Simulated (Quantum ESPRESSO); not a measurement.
# Strain and the band edges of BN

What does a small strain do to the gap and valleys of BN? The cell was relaxed beforehand at this level; its volume lies 7.6 % under that of the starting entry.

Calculated with Quantum ESPRESSO 7.5; DFT LDA, scalar-relativistic, plane waves, GBRV ultrasoft pseudopotentials.

This is a report of a sequence of runs, with most program output left out.

### Step 1. Set-up

It takes space group Fmm2 (No. 42, orthorhombic). Conventional cell: a = 2.493 Å, b = 6.516 Å, c = 4.311 Å, α = 90.00°, β = 90.00°, γ = 90.00°. B has 3 N at 1.44 Å nearest. N has 3 B at 1.44 Å nearest. Farther neighbours and most contacts between anions are not listed.

### Step 2. Ground state

The self-consistent density of the unstrained cell, on which its band runs build.

The input, scf.in:

```
&control
   calculation = 'scf'
   prefix = 'x'
   outdir = './tmp'
   pseudo_dir = './pseudo'
   tprnfor = .true.
   tstress = .true.
/
&system
   ibrav = 0
   nat = 2
   ntyp = 2
   ecutwfc = 45.0
   ecutrho = 270.0
   occupations = 'fixed'
   nbnd = 6
/
&electrons
   conv_thr = 1.0d-12
   mixing_beta = 0.7
   electron_maxstep = 100
/
ATOMIC_SPECIES
 B      10.8100  B.upf
 N      14.0070  N.upf
CELL_PARAMETERS angstrom
     0.000000000    3.257937798    2.155669083
     1.246631953    0.000000000    2.155669083
     1.246631953    3.257937798    0.000000000
ATOMIC_POSITIONS crystal
 B      0.000133308   0.000133308   0.999866692
 N      0.666566692   0.666566692   0.333433308
K_POINTS automatic
 10 10 10 0 0 0
```

Started as:

```bash
OMP_NUM_THREADS=1 mpirun -n 4 pw.x -nk 4 -in scf.in > scf.out
```

The job ended after 5.2 s (4 MPI ranks of Intel Xeon Platinum 8488C (Sapphire Rapids), shared host; peak memory 0.08 GiB).

Numbers from this step:

| Property | Result |
| --- | --- |
| free energy | -363.7328 eV |
| energy per atom | -181.8664 eV |
| volume per atom | 8.755 Å³ |
| pressure | 0.07767 GPa |
| gap on the ground-state mesh | 3.326 eV |

At this level the gap is 3.33 eV on the k-mesh of the self-consistent run, which can miss the band edges.

### Step 3. Curvature at the band edges

The curvature is taken from levels at small steps around each extremum, in 13 directions and at two step lengths.

The input, bands.in:

```
&control
  verbosity = 'high'
   calculation = 'bands'
   prefix = 'x'
   outdir = './tmp'
   pseudo_dir = './pseudo'
/
&system
  nbnd = 12
   ibrav = 0
   nat = 2
   ntyp = 2
   ecutwfc = 45.0
   ecutrho = 270.0
   occupations = 'fixed'
/
&electrons
  diago_full_acc = .true.
  diago_thr_init = 1.0d-9
   conv_thr = 1.0d-12
   mixing_beta = 0.7
   electron_maxstep = 100
/
ATOMIC_SPECIES
 B      10.8100  B.upf
 N      14.0070  N.upf
CELL_PARAMETERS angstrom
     0.000000000    3.257937798    2.155669083
     1.246631953    0.000000000    2.155669083
     1.246631953    3.257937798    0.000000000
ATOMIC_POSITIONS crystal
 B      0.000133308   0.000133308   0.999866692
 N      0.666566692   0.666566692   0.333433308
K_POINTS crystal
 159
   0.000000000 -0.500000000 -0.500000000 1
   0.000000000 -0.492063694 -0.492063694 1
   0.020740676 -0.500000000 -0.479259324 1
   0.013723416 -0.486276584 -0.500000000 1
   0.014665873 -0.494388185 -0.479722312 1
  -0.014665873 -0.494388185 -0.509054057 1
   0.009703920 -0.484684264 -0.494388185 1
  -0.009703920 -0.504092105 -0.494388185 1
      [... 151 more points cut here ...]
```

Started as:

```bash
OMP_NUM_THREADS=1 mpirun -n 4 pw.x -nk 4 -in bands.in > bands.out
```

It took 4.3 s on 4 MPI ranks; peak memory 0.09 GiB.

Numbers from this step:

```yaml
gap: 3.221 eV
least_direct_gap_at_the_extrema: 4.998 eV
```

Principal masses from central differences at 0.008 and 0.03 1/Å; none where several bands meet, where no mass tensor could be fitted or where the gap at the point is too small for a parabola; 0.04 and 0.08 1/Å away from Γ, extrapolated to zero step, since the plane-wave count jumps with k; further search points (duplicates, points on the flank of a listed extremum, points without a mass tensor) are left out. Band extrema:

| band | point | k1 | k2 | k3 | valleys in the zone | degeneracy | E - E_VBM (eV) | direct gap there (eV) | m1 (m_e) | m2 (m_e) | m3 (m_e) | DOS mass of one valley (m_e) | conductivity mass (m_e) | non-parabolicity (1/eV) |
| --- | --- | --- | --- | --- | --- | --- | --- | --- | --- | --- | --- | --- | --- | --- |
| conduction | T | 0 | -0.5 | -0.5 | 1 | 1 | 3.221 | 5.139 | 0.21 | 0.739 | 2.28 | 0.708 | 0.458 | - |
| valence | (0.5,0.37,-0.13) | 0.4994 | 0.3657 | -0.1349 | 2 | 1 | 0 | 4.998 | 0.649 | 0.786 | 1.83 | 0.977 | 0.893 | - |

The refined gap is 3.221 eV, 104 meV under the value on the ground-state mesh, which misses an extremum.

### Step 4. Ground state of the strained cell: uniform, +1 %

Uniform scaling of the cell gives the volume potentials and the stiffness against it.

The cell differs from the one that the last finished run ended in (a 3.907 → 3.946 Å, b 2.490 → 2.515 Å, c 3.488 → 3.523 Å).

The input, relax.in:

```
&control
   calculation = 'relax'
   prefix = 'x'
   outdir = './tmp'
   pseudo_dir = './pseudo'
   tprnfor = .true.
   tstress = .true.
   forc_conv_thr = 1.5d-04
   etot_conv_thr = 1.0d-06
   nstep = 40
/
&system
   ibrav = 0
   nat = 2
   ntyp = 2
   ecutwfc = 45.0
   ecutrho = 270.0
   occupations = 'fixed'
   nbnd = 6
/
&electrons
   conv_thr = 1.0d-10
   mixing_beta = 0.7
   electron_maxstep = 100
/
&ions
/
ATOMIC_SPECIES
 B      10.8100  B.upf
 N      14.0070  N.upf
CELL_PARAMETERS angstrom
     0.000000000    3.290517176    2.177225774
     1.259098273    0.000000000    2.177225774
     1.259098273    3.290517176    0.000000000
ATOMIC_POSITIONS crystal
 B      0.000133308   0.000133308   0.999866692
 N      0.666566692   0.666566692   0.333433308
K_POINTS automatic
 8 8 8 0 0 0
```

Started as:

```bash
OMP_NUM_THREADS=1 mpirun -n 4 pw.x -nk 4 -in relax.in > relax.out
```

The job ended after 3.3 s (4 MPI ranks; peak memory 0.13 GiB; 12 s of CPU time).

Hardly anything moved in the relaxation; the energy changed by under 0.2 meV an atom.

A gap read on the k-mesh alone can miss the band edges.

### Step 5. Strained cell: uniform, +1 %

The levels at the band extrema in this cell.

The input, bands.in:

```
&control
  verbosity = 'high'
   calculation = 'bands'
   prefix = 'x'
   outdir = './tmp'
   pseudo_dir = './pseudo'
/
&system
  nbnd = 10
   ibrav = 0
   nat = 2
   ntyp = 2
   ecutwfc = 45.0
   ecutrho = 270.0
   occupations = 'fixed'
/
&electrons
  diago_full_acc = .true.
  diago_thr_init = 1.0d-9
   conv_thr = 1.0d-10
   mixing_beta = 0.7
   electron_maxstep = 100
/
ATOMIC_SPECIES
 B      10.8100  B.upf
 N      14.0070  N.upf
CELL_PARAMETERS angstrom
     0.000000000    3.290517176    2.177225774
     1.259098273    0.000000000    2.177225774
     1.259098273    3.290517176    0.000000000
ATOMIC_POSITIONS crystal
 B      0.000133308   0.000133308   0.999866692
 N      0.666566692   0.666566692   0.333433308
K_POINTS crystal
 3
   0.000000000  0.500000000  0.500000000 1
  -0.499363929  0.365718334 -0.133640868 1
  -0.499363929 -0.365723061  0.134917737 1
```

Started as:

```bash
OMP_NUM_THREADS=1 mpirun -n 4 pw.x -nk 4 -in bands.in > bands.out
```

The job ended after 1.7 s (4 MPI ranks; peak memory 0.13 GiB; 6 s of CPU time).

From the highest filled level of the list; bands 1 to 4 are filled. Levels at the listed points:

| k1 | k2 | k3 | band 2 (eV) | band 3 (eV) | band 4 (eV) | band 5 (eV) | band 6 (eV) | band 7 (eV) |
| --- | --- | --- | --- | --- | --- | --- | --- | --- |
| 0 | 0.5 | 0.5 | -8.894 | -4.436 | -1.845 | 3.223 | 9.483 | 14.31 |
| -0.4994 | 0.3657 | -0.1336 | -8.426 | -6.92 | 0 | 4.914 | 11.82 | 13.16 |
| -0.4994 | -0.3657 | 0.1349 | -8.426 | -6.92 | 0 | 4.914 | 11.82 | 13.16 |

### Step 6. Ground state of the strained cell: uniform, -1 %

The opposite sign, so that central differences cancel the even orders.

The cell differs from the one that the last finished run ended in (a 3.946 → 3.867 Å, b 2.515 → 2.465 Å, c 3.523 → 3.453 Å).

Changes to relax.in since step 4:

```diff
@@ -31,5 +31,5 @@
 CELL_PARAMETERS angstrom
-     0.000000000    3.290517176    2.177225774
-     1.259098273    0.000000000    2.177225774
-     1.259098273    3.290517176    0.000000000
+     0.000000000    3.225358420    2.134112392
+     1.234165633    0.000000000    2.134112392
+     1.234165633    3.225358420    0.000000000
 ATOMIC_POSITIONS crystal
```

Started as:

```bash
OMP_NUM_THREADS=1 mpirun -n 4 pw.x -nk 4 -in relax.in > relax.out
```

Wall time 2.7 s (4 MPI ranks); peak memory 0.13 GiB.

Hardly anything moved in the relaxation; the energy changed by under 0.2 meV an atom.

### Step 7. Strained cell: uniform, -1 %

Changes to bands.in since step 5:

```diff
@@ -27,5 +27,5 @@
 CELL_PARAMETERS angstrom
-     0.000000000    3.290517176    2.177225774
-     1.259098273    0.000000000    2.177225774
-     1.259098273    3.290517176    0.000000000
+     0.000000000    3.225358420    2.134112392
+     1.234165633    0.000000000    2.134112392
+     1.234165633    3.225358420    0.000000000
 ATOMIC_POSITIONS crystal
```

Started as:

```bash
OMP_NUM_THREADS=1 mpirun -n 4 pw.x -nk 4 -in bands.in > bands.out
```

It took 1.7 s on 4 MPI ranks; peak memory 0.13 GiB.

From the highest filled level of the list; bands 1 to 4 are filled. Levels at the listed points:

| k1 | k2 | k3 | band 2 (eV) | band 3 (eV) | band 4 (eV) | band 5 (eV) | band 6 (eV) | band 7 (eV) |
| --- | --- | --- | --- | --- | --- | --- | --- | --- |
| 0 | 0.5 | 0.5 | -9.145 | -4.559 | -1.993 | 3.216 | 10.09 | 14.8 |
| -0.4994 | 0.3657 | -0.1336 | -8.754 | -7.057 | 0 | 5.082 | 12.24 | 13.54 |
| -0.4994 | -0.3657 | 0.1349 | -8.754 | -7.057 | 0 | 5.082 | 12.24 | 13.54 |

### Step 8. Ground state of the strained cell: along x, +1 %

A stretch along x gives the potentials and stresses for that axis.

The cell differs from the one that the last finished run ended in (a 3.867 → 3.907 Å, b 2.465 → 2.496 Å, c 3.453 → 3.493 Å).

Changes to relax.in since step 6:

```diff
@@ -31,5 +31,5 @@
 CELL_PARAMETERS angstrom
-     0.000000000    3.225358420    2.134112392
-     1.234165633    0.000000000    2.134112392
-     1.234165633    3.225358420    0.000000000
+     0.000000000    3.257937798    2.155669083
+     1.259098273    0.000000000    2.155669083
+     1.259098273    3.257937798    0.000000000
 ATOMIC_POSITIONS crystal
```

Started as:

```bash
OMP_NUM_THREADS=1 mpirun -n 4 pw.x -nk 4 -in relax.in > relax.out
```

Wall time 5.3 s (4 MPI ranks); peak memory 0.13 GiB.

Hardly anything moved in the relaxation; the energy changed by under 0.2 meV an atom.

### Step 9. Strained cell: along x, +1 %

Changes to bands.in since step 7:

```diff
@@ -27,8 +27,8 @@
 CELL_PARAMETERS angstrom
-     0.000000000    3.225358420    2.134112392
-     1.234165633    0.000000000    2.134112392
-     1.234165633    3.225358420    0.000000000
+     0.000000000    3.257937798    2.155669083
+     1.259098273    0.000000000    2.155669083
+     1.259098273    3.257937798    0.000000000
 ATOMIC_POSITIONS crystal
- B      0.000133308   0.000133308   0.999866692
- N      0.666566692   0.666566692   0.333433308
+ B      0.000486807   0.000486807   0.999513193
+ N      0.666213193   0.666213193   0.333786807
 K_POINTS crystal
```

Started as:

```bash
OMP_NUM_THREADS=1 mpirun -n 4 pw.x -nk 4 -in bands.in > bands.out
```

Run time: 1.7 s. Hardware: 4 MPI ranks; peak memory 0.13 GiB.

From the highest filled level of the list; bands 1 to 4 are filled. Levels at the listed points:

| k1 | k2 | k3 | band 2 (eV) | band 3 (eV) | band 4 (eV) | band 5 (eV) | band 6 (eV) | band 7 (eV) |
| --- | --- | --- | --- | --- | --- | --- | --- | --- |
| 0 | 0.5 | 0.5 | -8.934 | -4.597 | -1.86 | 3.242 | 9.399 | 14.41 |
| -0.4994 | 0.3657 | -0.1336 | -8.507 | -7.007 | 0 | 4.942 | 11.96 | 13.24 |
| -0.4994 | -0.3657 | 0.1349 | -8.507 | -7.007 | 0 | 4.942 | 11.96 | 13.24 |

### Step 10. Ground state of the strained cell: along x, -1 %

The same strain reversed: the difference of the two runs gives the linear term.

The cell differs from the one that the last finished run ended in (b 2.496 → 2.484 Å, c 3.493 → 3.484 Å, α 79.5 → 79.9°).

Changes to relax.in since step 8:

```diff
@@ -32,4 +32,4 @@
      0.000000000    3.257937798    2.155669083
-     1.259098273    0.000000000    2.155669083
-     1.259098273    3.257937798    0.000000000
+     1.234165633    0.000000000    2.155669083
+     1.234165633    3.257937798    0.000000000
 ATOMIC_POSITIONS crystal
```

Started as:

```bash
OMP_NUM_THREADS=1 mpirun -n 4 pw.x -nk 4 -in relax.in > relax.out
```

The job ended after 5.2 s (4 MPI ranks; peak memory 0.13 GiB; 20 s of CPU time).

Hardly anything moved in the relaxation; the energy changed by under 0.2 meV an atom.

### Step 11. Strained cell: along x, -1 %

Changes to bands.in since step 9:

```diff
@@ -28,7 +28,7 @@
      0.000000000    3.257937798    2.155669083
-     1.259098273    0.000000000    2.155669083
-     1.259098273    3.257937798    0.000000000
+     1.234165633    0.000000000    2.155669083
+     1.234165633    3.257937798    0.000000000
 ATOMIC_POSITIONS crystal
- B      0.000486807   0.000486807   0.999513193
- N      0.666213193   0.666213193   0.333786807
+ B     -0.000253602  -0.000253602   1.000253602
+ N      0.666953602   0.666953602   0.333046398
 K_POINTS crystal
```

Started as:

```bash
OMP_NUM_THREADS=1 mpirun -n 4 pw.x -nk 4 -in bands.in > bands.out
```

Wall time 1.6 s (4 MPI ranks); peak memory 0.13 GiB.

From the highest filled level of the list; bands 1 to 4 are filled. Levels at the listed points:

| k1 | k2 | k3 | band 2 (eV) | band 3 (eV) | band 4 (eV) | band 5 (eV) | band 6 (eV) | band 7 (eV) |
| --- | --- | --- | --- | --- | --- | --- | --- | --- |
| 0 | 0.5 | 0.5 | -9.102 | -4.387 | -1.975 | 3.197 | 10.18 | 14.7 |
| -0.4994 | 0.3657 | -0.1336 | -8.666 | -6.966 | 0 | 5.057 | 12.09 | 13.44 |
| -0.4994 | -0.3657 | 0.1349 | -8.666 | -6.966 | 0 | 5.057 | 12.09 | 13.44 |

### Step 12. Ground state of the strained cell: along y, +1 %

A stretch along y gives the potentials and stresses for that axis.

The cell differs from the one that the last finished run ended in (a 3.907 → 3.934 Å, b 2.484 → 2.490 Å, c 3.484 → 3.519 Å, β 38.7 → 38.5°, γ 61.4 → 61.7°).

Changes to relax.in since step 10:

```diff
@@ -31,5 +31,5 @@
 CELL_PARAMETERS angstrom
-     0.000000000    3.257937798    2.155669083
-     1.234165633    0.000000000    2.155669083
-     1.234165633    3.257937798    0.000000000
+     0.000000000    3.290517176    2.155669083
+     1.246631953    0.000000000    2.155669083
+     1.246631953    3.290517176    0.000000000
 ATOMIC_POSITIONS crystal
```

Started as:

```bash
OMP_NUM_THREADS=1 mpirun -n 4 pw.x -nk 4 -in relax.in > relax.out
```

Elapsed: 3.1 s, on 4 MPI ranks; peak memory 0.13 GiB; 12 s of CPU time.

### Step 13. Strained cell: along y, +1 %

Changes to bands.in since step 11:

```diff
@@ -27,8 +27,8 @@
 CELL_PARAMETERS angstrom
-     0.000000000    3.257937798    2.155669083
-     1.234165633    0.000000000    2.155669083
-     1.234165633    3.257937798    0.000000000
+     0.000000000    3.290517176    2.155669083
+     1.246631953    0.000000000    2.155669083
+     1.246631953    3.290517176    0.000000000
 ATOMIC_POSITIONS crystal
- B     -0.000253602  -0.000253602   1.000253602
- N      0.666953602   0.666953602   0.333046398
+ B      0.000133308   0.000133308   0.999866692
+ N      0.666566692   0.666566692   0.333433308
 K_POINTS crystal
```

Started as:

```bash
OMP_NUM_THREADS=1 mpirun -n 4 pw.x -nk 4 -in bands.in > bands.out
```

Run time: 1.6 s. Hardware: 4 MPI ranks; peak memory 0.13 GiB; 5.8 s of CPU time.

From the highest filled level of the list; bands 1 to 4 are filled. Levels at the listed points:

| k1 | k2 | k3 | band 2 (eV) | band 3 (eV) | band 4 (eV) | band 5 (eV) | band 6 (eV) | band 7 (eV) |
| --- | --- | --- | --- | --- | --- | --- | --- | --- |
| 0 | 0.5 | 0.5 | -9.01 | -4.476 | -1.862 | 3.282 | 9.811 | 14.48 |
| -0.4994 | 0.3657 | -0.1336 | -8.559 | -6.973 | 0 | 4.993 | 12.03 | 13.33 |
| -0.4994 | -0.3657 | 0.1349 | -8.559 | -6.973 | 0 | 4.993 | 12.03 | 13.33 |

### Step 14. Ground state of the strained cell: along y, -1 %

The cell differs from the one that the last finished run ended in (a 3.934 → 3.879 Å, c 3.519 → 3.458 Å, β 38.5 → 39.2°, γ 61.7 → 61.2°).

Changes to relax.in since step 12:

```diff
@@ -31,5 +31,5 @@
 CELL_PARAMETERS angstrom
-     0.000000000    3.290517176    2.155669083
+     0.000000000    3.225358420    2.155669083
      1.246631953    0.000000000    2.155669083
-     1.246631953    3.290517176    0.000000000
+     1.246631953    3.225358420    0.000000000
 ATOMIC_POSITIONS crystal
```

Started as:

```bash
OMP_NUM_THREADS=1 mpirun -n 4 pw.x -nk 4 -in relax.in > relax.out
```

It took 3 s on 4 MPI ranks; peak memory 0.13 GiB; 11 s of CPU time.

### Step 15. Strained cell: along y, -1 %

Changes to bands.in since step 13:

```diff
@@ -27,5 +27,5 @@
 CELL_PARAMETERS angstrom
-     0.000000000    3.290517176    2.155669083
+     0.000000000    3.225358420    2.155669083
      1.246631953    0.000000000    2.155669083
-     1.246631953    3.290517176    0.000000000
+     1.246631953    3.225358420    0.000000000
 ATOMIC_POSITIONS crystal
```

Started as:

```bash
OMP_NUM_THREADS=1 mpirun -n 4 pw.x -nk 4 -in bands.in > bands.out
```

It took 1.6 s on 4 MPI ranks; peak memory 0.13 GiB.

From the highest filled level of the list; bands 1 to 4 are filled. Levels at the listed points:

| k1 | k2 | k3 | band 2 (eV) | band 3 (eV) | band 4 (eV) | band 5 (eV) | band 6 (eV) | band 7 (eV) |
| --- | --- | --- | --- | --- | --- | --- | --- | --- |
| 0 | 0.5 | 0.5 | -9.026 | -4.519 | -1.976 | 3.159 | 9.751 | 14.62 |
| -0.4994 | 0.3657 | -0.1336 | -8.615 | -7.006 | 0 | 5.003 | 12.03 | 13.36 |
| -0.4994 | -0.3657 | 0.1349 | -8.615 | -7.006 | 0 | 5.003 | 12.03 | 13.36 |

### Step 16. Ground state of the strained cell: along z, +1 %

A stretch along z gives the potentials and stresses for that axis.

The cell differs from the one that the last finished run ended in (a 3.879 → 3.918 Å, b 2.490 → 2.509 Å, c 3.458 → 3.488 Å).

Changes to relax.in since step 14:

```diff
@@ -31,5 +31,5 @@
 CELL_PARAMETERS angstrom
-     0.000000000    3.225358420    2.155669083
-     1.246631953    0.000000000    2.155669083
-     1.246631953    3.225358420    0.000000000
+     0.000000000    3.257937798    2.177225774
+     1.246631953    0.000000000    2.177225774
+     1.246631953    3.257937798    0.000000000
 ATOMIC_POSITIONS crystal
```

Started as:

```bash
OMP_NUM_THREADS=1 mpirun -n 4 pw.x -nk 4 -in relax.in > relax.out
```

Wall time 5.6 s (4 MPI ranks); peak memory 0.13 GiB.

### Step 17. Strained cell: along z, +1 %

Changes to bands.in since step 15:

```diff
@@ -27,8 +27,8 @@
 CELL_PARAMETERS angstrom
-     0.000000000    3.225358420    2.155669083
-     1.246631953    0.000000000    2.155669083
-     1.246631953    3.225358420    0.000000000
+     0.000000000    3.257937798    2.177225774
+     1.246631953    0.000000000    2.177225774
+     1.246631953    3.257937798    0.000000000
 ATOMIC_POSITIONS crystal
- B      0.000133308   0.000133308   0.999866692
- N      0.666566692   0.666566692   0.333433308
+ B     -0.000208838  -0.000208838   1.000208838
+ N      0.666908838   0.666908838   0.333091162
 K_POINTS crystal
```

Started as:

```bash
OMP_NUM_THREADS=1 mpirun -n 4 pw.x -nk 4 -in bands.in > bands.out
```

It took 1.7 s on 4 MPI ranks; peak memory 0.13 GiB.

(Continued in part 2 of 2.)

[Launcher and loader lines and one remark on files are left out of these logs.]

[Logs are printed without paths, hosts, clocks, repeated set-up lines and the standing remarks that a program may print on its own settings, such as how far it seeks lower states.]

[Hosts, paths, dates, database ids (printed as entryN), source tags and the programs' standing remarks are cut or masked in the printed files.]
